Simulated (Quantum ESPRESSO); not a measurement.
# Al: heat capacity C_V against temperature, fitted and tested on a withheld row

This is not the structure that Al takes at ambient pressure and room temperature (fcc); it is a model or a phase of other conditions.

System: Al, 2 Al in the cell, space group P6_3/mmc. Cell as run: a = 2.807, b = 2.807, c = 4.659 Å, angles 90.0, 90.0, 120.0°, 2 atoms. From the study “Al (P6_3/mmc): from the cell to the phonon bands”.

Method: DFT LDA, scalar-relativistic, plane waves, PseudoDojo norm-conserving pseudopotentials (Quantum ESPRESSO 7.5). Settings shared by all rows: cutoff 48 Ry, 16×16×8 k-mesh, Marzari-Vanderbilt occupations, smearing width 0.02 Ry, 4×4×2 q-mesh, acoustic sum rule “crystal”, DOS mesh 19×19×10. These are harmonic frequencies at zero temperature: anharmonic shifts and linewidths and thermal expansion are left out. The structure comes from a database and need not be the phase that is stable at ambient conditions.

Harmonic thermodynamic functions per atom, summed over the density of states scaled to three modes an atom; melting is ignored.

Computed values, one withheld:

```csv
temperature (K),heat capacity C_V (J/mol-atom/K)
0,0.00
50,4.06
100,13.01
200,20.67
300,22.88
400,23.75
500,24.17
600,?
700,24.54
800,24.64
900,24.70
1000,24.75
```

**Question.** What heat capacity C_V should the row at temperature = 600 K hold? Fit a suitable law to the other rows.

**Law.** At high temperature the harmonic heat capacity approaches 3R as C_V = 3R (1 − Θ²/20T² + b/T⁴), a parabola in 1/T², with Θ the second-moment Debye temperature. Only rows above 0.85 × 3R are used. In symbols, C_V = c0 + c1 w + c2 w², w = 10⁴/T², with heat capacity C_V in J/mol-atom/K.

**Fit.** Least squares on 7 rows gives c0 = 24.9447, c1 = -19.8332 and c2 = 11.2784.

```csv
temperature (K),w,computed,fit,computed − fit
300,0.11111,22.88,22.880,0.000
400,0.0625,23.75,23.749,0.001
500,0.04,24.17,24.169,0.001
700,0.020408,24.54,24.545,-0.005
800,0.015625,24.64,24.638,0.002
900,0.012346,24.70,24.702,-0.002
1000,0.01,24.75,24.747,0.003
```

The intercept, 24.94, stands against 3R = 24.94 J/(mol K). From the linear term, Θ = √(−20 × 10⁴ c1 / c0) = 399 K.

**Prediction.** At temperature = 600 K, w = 0.027778, so the law predicts 24.402 J/mol-atom/K. The computed value is 24.40 J/mol-atom/K, within one unit of its last digit of the prediction. The row lies between fitted rows, so this is an interpolation. The miss is of the size of the rounding of the printed values.

Wall times in the study that this comes from, which may hold more runs than are used here (LDA, Al, 2 atoms, k-mesh 16×16×8, cutoff 48 Ry), on shared hosts:

| program | run | q-mesh | hardware | wall time |
| --- | --- | --- | --- | --- |
| Quantum ESPRESSO's pw.x | SCF | – | 4 MPI ranks of Intel Xeon Platinum 8259CL at 2.50GHz (Skylake/Cascade Lake) | 7.3 s |
| Quantum ESPRESSO's ph.x | phonons by linear response | 4×4×2 | 4 MPI ranks of Intel Xeon Platinum 8259CL at 2.50GHz (Skylake/Cascade Lake) | 20 min |
| Quantum ESPRESSO's matdyn.x | phonon density of states | 4×4×2 | 1 thread of Intel Xeon Platinum 8259CL at 2.50GHz (Skylake/Cascade Lake) | 5.1 s |

Each time is that of one step. Some steps read the files of earlier runs, which need not all be listed here.

[Host names and launcher messages were left out of these logs when they were recorded.]

[Logs are printed without paths, hosts, clocks, repeated set-up lines and the standing remarks that a program may print on its own settings, such as how far it seeks lower states.]

[Hosts, paths, dates, database ids (printed as entryN), source tags and the programs' standing remarks are cut or masked in the printed files.]
